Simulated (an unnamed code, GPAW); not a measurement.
**Accuracy in the optics of MoS2 (model structure)**

Aim: to see which settings the spectrum of MoS2 (model structure) depends on. The cell was made here by substitution or stacking, whether or not such a phase is known. The cell is first relaxed with the unnamed code.

Main program and level: GPAW 26.7.0; DFT, LDA, plane-wave PAW (GPAW data sets), scalar-relativistic, RPA, optical limit.

### 1. Set-up

The cell holds 3 atoms: 1 Mo and 2 S. Its edges and angles: a = 3.122 Å, b = 3.122 Å, c = 29.917 Å, α = 90.0°, β = 90.0°, γ = 120.0°. All W replaced by Mo in a single layer of WS2. Vacuum lies along c. The height across the vacuum is the one that the program set for its solve, not the one typed.

### 2. Relaxation

Spectra hang on bond lengths, so the cell is first brought to its minimum.

This step: DFT, LDA, plane-wave PAW, default files, scalar-relativistic, relaxation (unnamed code).

Input file input.yaml:

```yaml
crystal:
  lattice:
    - [3.1218999099, 2.9e-09, 0.0]
    - [-1.5609499575, 2.7036446286, 0.0]
    - [0.0, 0.0, 19.11892362]
  atoms:
    - { symbol: Mo, position: [0.6666666667, 0.3333333333, 0.5] }
    - { symbol: S, position: [0.0, 0.0, 0.5799877] }
    - { symbol: S, position: [0.0, 0.0, 0.4200123] }
  periodic: [true, true, false]
kpoints:
  mp_grid: { grid: [8, 8, 1] }
scf:
  occupations: { method: fermi_dirac, width: 0.05 }
hamiltonian:
  xc: lda
output:
  forces: true
  stress: true
relax:
  f_tol: 0.02
  max_steps: 50
  cell: {}
```

The run is started by

```console
$ dft run input.yaml --threads 1 --pin off --max-ram 4096MiB --backend cpu --events-out ev --progress --plain --runs-dir out
```

Numbers of over 12 decimals in the logs are rounded to 6 here.

The log of the run:

```text
[...]
cell:  # Å, volume = 252.0920 Å³
    - [3.119280, 2.919791237061952e-9, 0.0]
    - [-1.559640, 2.701376, 0.0]
    - [0.0, 0.0, 29.917115]
  atoms:
    - { symbol: Mo, position: [0.666667, 0.333333, 0.319532] }
    - { symbol: S, position: [-4.317533984832897e-17, -1.2335811382928862e-17, 0.371449] }
    - { symbol: S, position: [-4.317533984832897e-17, -1.2335811382928862e-17, 0.267614] }
[key lines of the parts left out:]
SCF converged after 6 iterations
Free energy (F): -6584.777208 eV
Fermi energy:    -5.221389 eV
P = ½ c Tr σ = 0.0307 N/m
```

Run time: 11 s. Hardware: 1 thread of Arm Neoverse V2, shared host; peak memory 0.36 GiB.

With the open boundary the program solves in a cell lengthened to 29.9 Å along the normal; volumes below are of that cell.

Relaxation path:

| step | energy less that of the first step (eV) | largest force component (eV/Å) | volume (Å³) |
| --- | --- | --- | --- |
| 1 | 0.0000 | 0.4712 | 252.52 |
| 2 | -0.0075 | 0.1918 | 250.31 |
| 3 | -0.0107 | 0.0030 | 252.09 |
| 4* | -0.0107 | 0.0030 | 252.09 |

Relaxation steps marked * repeat the geometry before them on a plane-wave basis chosen anew for their cell, so energy and pressure can jump there.

Forces are held to the 12 operations that the run works with; a distortion that breaks them can't arise in this run.

| cell as run | before | after | change |
| --- | --- | --- | --- |
| a (Å) | 3.122 | 3.119 | -0.1 % |
| b (Å) | 3.122 | 3.119 | -0.1 % |

The atoms that moved most (Å, along periodic axes as changes of fractional coordinates times the final cell, across vacuum about the mean position):

| atom | dx | dy | dz | length |
| --- | --- | --- | --- | --- |
| S3 | 0.000 | 0.000 | -0.024 | 0.024 |
| S2 | 0.000 | 0.000 | 0.024 | 0.024 |

Final coordinates:

```xyz
3
Lattice="3.1193 0.0000 0.0000 -1.5596 2.7014 0.0000 0.0000 0.0000 29.9171" Properties=species:S:1:pos:R:3
Mo    1.5596    0.9005    9.5595
S     0.0000    0.0000   11.1127
S     0.0000    0.0000    8.0062
```

The relaxation ends with a largest force component of 0.0030 eV/Å.

### 3. Ground state

First the ground state: is it a metal or has it a gap?

This step: DFT, LDA, plane-wave PAW (GPAW data sets), scalar-relativistic, ground state (GPAW 26.7.0).

The cell differs from the one that the last finished run ended in (c 29.917 → 19.119 Å).

Input file gs.py:

```python
from ase import Atoms
from ase.dft.bandgap import bandgap
from gpaw import GPAW, PW, FermiDirac

atoms = Atoms(['Mo', 'S', 'S'],
              cell=[[3.119280259981, 0.000000002893, 0.000000000000],
                    [-1.559640132496, 2.701375945220, 0.000000000000],
                    [0.000000000000, 0.000000000000, 19.118923620000]],
              scaled_positions=[[0.666666666667, 0.333333333333, 0.500000000000],
                                [1.000000000000, 1.000000000000, 0.581240188100],
                                [1.000000000000, 1.000000000000, 0.418759811900]],
              pbc=[True, True, False])
atoms.calc = GPAW(mode=PW(500), xc='LDA', kpts={'size': (8, 8, 1), 'gamma': True},
                  occupations=FermiDirac(0.05), maxiter=150, txt='gs.txt')
print('energy (eV)', atoms.get_potential_energy())
print('Fermi level (eV)', atoms.calc.get_fermi_level())
print('valence electrons', atoms.calc.get_number_of_electrons())
print('gap (eV)', bandgap(atoms.calc, output=None)[0])
print('direct gap (eV)', bandgap(atoms.calc, direct=True, output=None)[0])
atoms.calc.write('gs.gpw')
```

The run is started by

```console
$ OMP_NUM_THREADS=1 python gs.py
```

The log of the run:

```text
__  _  _
 | _ |_)|_||  |
 |__||  | ||/\| - 26.7.0

Versions:
  Python: 3.12.14
  ASE:    3.29.0
  Numpy:  2.5.5
  Scipy:  1.18.1
  Libxc:  7.0.0

Input parameters:
  mode=PW(ecut=500.0),
  kpts=MonkhorstPack(size=(8, 8, 1), gamma=True),
  maxiter=150,
  occupations=Occupations(name='fermi-dirac', width=0.05, fixmagmom=False),
  xc=XC(name='LDA')

Diagonalizing LCAO Hamiltonian
Converting LCAO to pw mode

         S

[...]
|         18 |         4.112 |     0.000 |
|         19 |         4.697 |     0.000 |

Gap: 2.140 eV
Transition (v -> c):
  (s=0, k=0, n=12, [0.00, 0.00, 0.00]) -> (s=0, k=6, n=13, [0.38, 0.38, 0.00])
Direct/indirect transitions are different
Direct gap: 2.165 eV
Transition at: (s=0, k=6, n=12, [0.38, 0.38, 0.00])
vacuum-level: 4.457  # V

--- standard output ---
energy (eV) -24.745322
Fermi level (eV) -0.770425
valence electrons 26.0
gap (eV) 2.140429
direct gap (eV) 2.164726
[key lines of the parts left out:]
Converged in 10 steps
Free energy:     -24.745322
dipole moment: (-7.045944, -19.008766, 0.000006)  # |e|*Ang
```

This step gave:

- energy: -24.75 eV
- Fermi energy: -0.7704 eV
- gap on the k-mesh: 2.140 eV
- direct gap on the mesh: 2.165 eV
- electrons: 26

There is a gap, 2.14 eV on this mesh (points off the mesh can give less), so no carriers' term is needed.

### 4. Bands for the response

The response needs many more empty bands than the density does.

This step: DFT, LDA, plane-wave PAW (GPAW data sets), scalar-relativistic, bands at fixed density (GPAW 26.7.0).

Input file nscf.py:

```python
from ase.dft.bandgap import bandgap
from gpaw import GPAW, FermiDirac

calc = GPAW('gs.gpw').fixed_density(kpts={'size': (24, 24, 1), 'gamma': True}, nbands=51, convergence={'bands': 45},
                                    occupations=FermiDirac(0.001), txt='nscf.txt')
print('gap (eV)', bandgap(calc, output=None)[0])
print('direct gap (eV)', bandgap(calc, direct=True, output=None)[0])
print('top band over the Fermi level (eV)', min(calc.get_eigenvalues(kpt=k)[44] for k in range(len(calc.get_ibz_k_points()))) - calc.get_fermi_level())
calc.write('full.gpw', mode='all')
```

The run is started by

```console
$ OMP_NUM_THREADS=1 python nscf.py
```

The log of the run:

```text
Diagonalizing LCAO Hamiltonian
Converting LCAO to pw mode
convergence criteria:
- Maximum integral of absolute [eigenst]ate change: 4e-08 eV^2 / valence electron
maximum number of iterations: 150

SCF iterations
|iter     |      energy | eigst |  dens |
|iter:   1||             | +3.43 |       |
|iter:   2||             | +2.08 |       |
|iter:   3||             | +1.19 |       |
[...]
|iter:  14||             | -6.75 |       |
|iter:  15||             | -7.15 |       |
|iter:  16||             | -7.51c|       |
SCF steps: 16
  __  _  _
 | _ |_)|_||  |
 |__||  | ||/\| - 26.7.0

Versions:
  Python: 3.12.14
  ASE:    3.29.0
  Numpy:  2.5.5
  Scipy:  1.18.1
  Libxc:  7.0.0

Input parameters:
  mode=PW(ecut=500.0),
  convergence={'bands': 45},
  gpts=array([ 18,  18, 100]),
  kpts=MonkhorstPack(size=(24, 24, 1), gamma=True),
  maxiter=150,
  nbands=51,
  occupations=Occupations(name='fermi-dirac', width=0.001, fixmagmom=False),
  parallel={},
  xc=XC(name='LDA')

--- standard output ---
gap (eV) 1.849184
direct gap (eV) 1.849184
top band over the Fermi level (eV) 17.642809
```

This step gave:

```
gap on the k-mesh      : 1.849 eV
direct gap on the mesh : 1.849 eV
```

### 5. Dielectric function, RPA

Transitions between filled and empty bands, summed over the zone, give the optical response, so mesh, band count and broadening shape it.

The induced potential is part of this response.

This step: DFT, LDA, plane-wave PAW (GPAW data sets), scalar-relativistic, RPA, optical limit (GPAW 26.7.0).

Input file df.py:

```python
from gpaw.response.df import DielectricFunction

df = DielectricFunction('full.gpw', frequencies={'type': 'nonlinear', 'domega0': 0.03, 'omega2': 8},
                        ecut=30,
                        eta=0.15,
                        nbands=45,
                        truncation='2D',
                        txt='df.txt')
for direction in ['x', 'z']:
    df.get_polarizability(xc='RPA', direction=direction, filename=f'df_{direction}.csv')
```

The run is started by

```console
$ OMP_NUM_THREADS=1 python df.py
```

The log of the run:

```text
Using integrator: PointIntegrator
NonLinearFrequencyDescriptor(from 0.000 to 86.247 eV, 527 points)
Nonperiodic BCs:  [False False  True]
Using integrator: PointIntegrator
NonLinearFrequencyDescriptor(from 0.000 to 86.247 eV, 527 points)
Nonperiodic BCs:  [False False  True]

Calculating chi0 body with:
    Ground state adapter containing:
    Number of spins: 1
    Number of kpoints: 576
    Number of irreducible kpoints: 61
    Number of completely occupied states: 13
    Number of partially occupied states: 13

    Linear response parametrization:
    q_c: [0.0, 0.0, 0.0]
[...]
Calculating chi0 optical extensions with:
    Ground state adapter containing:
    Number of spins: 1
    Number of kpoints: 576
    Number of irreducible kpoints: 61
    Number of completely occupied states: 13
    Number of partially occupied states: 13

    Linear response parametrization:
    Number of frequency points: 527
    Planewave cutoff: 30.0
    Number of bands: 45
    Number of planewaves: 71
    Broadening (eta): 0.15
Integrating chi0 head and wings.

Symmetries of q_c:
    Direct symmetries (Uq -> q): 12
    Indirect symmetries (TUq -> q): 12
In total 24 allowed symmetries.

61 groups of equivalent kpoints. 89.409722% reduction.

Integral kind: spectral function wings
```

Read-outs, printed or worked out from the files:

- static polarisability along x: 6.118 Å
- strongest absorbance peak: 2.936 eV
- peak absorbance: 17.77 %

The absorbance of the free sheet, E ∥ x has structure finer than the step of the table below, so its rows give means over 0.5 eV, whole bins alone (the curve runs from 0 to 17.6 eV). Peaks (eV: height): 2.94: 17.8, 4.38: 16.4, 10.88: 14.0.

Values under the direct gap are tails of Lorentzian lines. Table of absorbance of the free sheet, E ∥ x by photon energy; means over each step:

photon energy (eV), absorbance of the free sheet, E ∥ x (%) and a bar:
```
      0.5        0.0 
      1.0        0.1 
      1.5        0.6 #
      2.0        2.9 #####
      2.5        7.7 ##############
      3.0       16.9 ##############################
      3.5       16.3 #############################
      4.0       14.9 ###########################
      4.5       15.4 ###########################
      5.0       13.8 ########################
      5.5       11.9 #####################
      6.0       12.3 ######################
      6.5       12.6 ######################
      7.0       10.4 ##################
      7.5        7.8 ##############
      8.0        7.4 #############
      8.5        6.1 ###########
      9.0        7.6 #############
      9.5        7.9 ##############
     10.0        8.7 ###############
     10.5       12.1 #####################
     11.0       13.7 ########################
     11.5       11.3 ####################
     12.0       10.3 ##################
     12.5        9.6 #################
     13.0        8.1 ##############
     13.5        8.3 ###############
     14.0        8.1 ##############
     14.5        7.2 #############
     15.0        6.7 ############
     15.5        6.4 ###########
     16.0        5.8 ##########
     16.5        5.1 #########
     17.0        4.8 ########
```

### 6. Fewer bands

Against step 5, at the same geometry, the band count changes.

How many empty bands does the window need?

Edit df.py of step 5 so:

```diff
@@ -5,6 +5,6 @@
                         eta=0.15,
-                        nbands=45,
+                        nbands=23,
                         truncation='2D',
                         txt='df.txt')
-for direction in ['x', 'z']:
+for direction in ['x']:
     df.get_polarizability(xc='RPA', direction=direction, filename=f'df_{direction}.csv')
```

The run is started by

```console
$ OMP_NUM_THREADS=1 python df.py
```

The log of the run:

```text
Using integrator: PointIntegrator
NonLinearFrequencyDescriptor(from 0.000 to 72.933 eV, 510 points)
Nonperiodic BCs:  [False False  True]
Using integrator: PointIntegrator
NonLinearFrequencyDescriptor(from 0.000 to 72.933 eV, 510 points)
Nonperiodic BCs:  [False False  True]

Calculating chi0 body with:
    Ground state adapter containing:
    Number of spins: 1
    Number of kpoints: 576
    Number of irreducible kpoints: 61
    Number of completely occupied states: 13
    Number of partially occupied states: 13

    Linear response parametrization:
    q_c: [0.0, 0.0, 0.0]
[...]
Calculating chi0 optical extensions with:
    Ground state adapter containing:
    Number of spins: 1
    Number of kpoints: 576
    Number of irreducible kpoints: 61
    Number of completely occupied states: 13
    Number of partially occupied states: 13

    Linear response parametrization:
    Number of frequency points: 510
    Planewave cutoff: 30.0
    Number of bands: 23
    Number of planewaves: 71
    Broadening (eta): 0.15
Integrating chi0 head and wings.

Symmetries of q_c:
    Direct symmetries (Uq -> q): 12
    Indirect symmetries (TUq -> q): 12
In total 24 allowed symmetries.

61 groups of equivalent kpoints. 89.409722% reduction.

Integral kind: spectral function wings
```

Numbers from this step:

| Property | Result |
| --- | --- |
| static polarisability along x | 5.942 Å |
| strongest absorbance peak | 2.940 eV |
| peak absorbance | 17.70 % |

[end of part 1 of 2]

[Machine, clock and banner lines and Python warnings are left out of the logs.]

[Logs are printed without paths, hosts, clocks, repeated set-up lines and the standing remarks that a program may print on its own settings, such as how far it seeks lower states.]

[Hosts, paths, dates, database ids (printed as entryN), source tags and the programs' standing remarks are cut or masked in the printed files.]
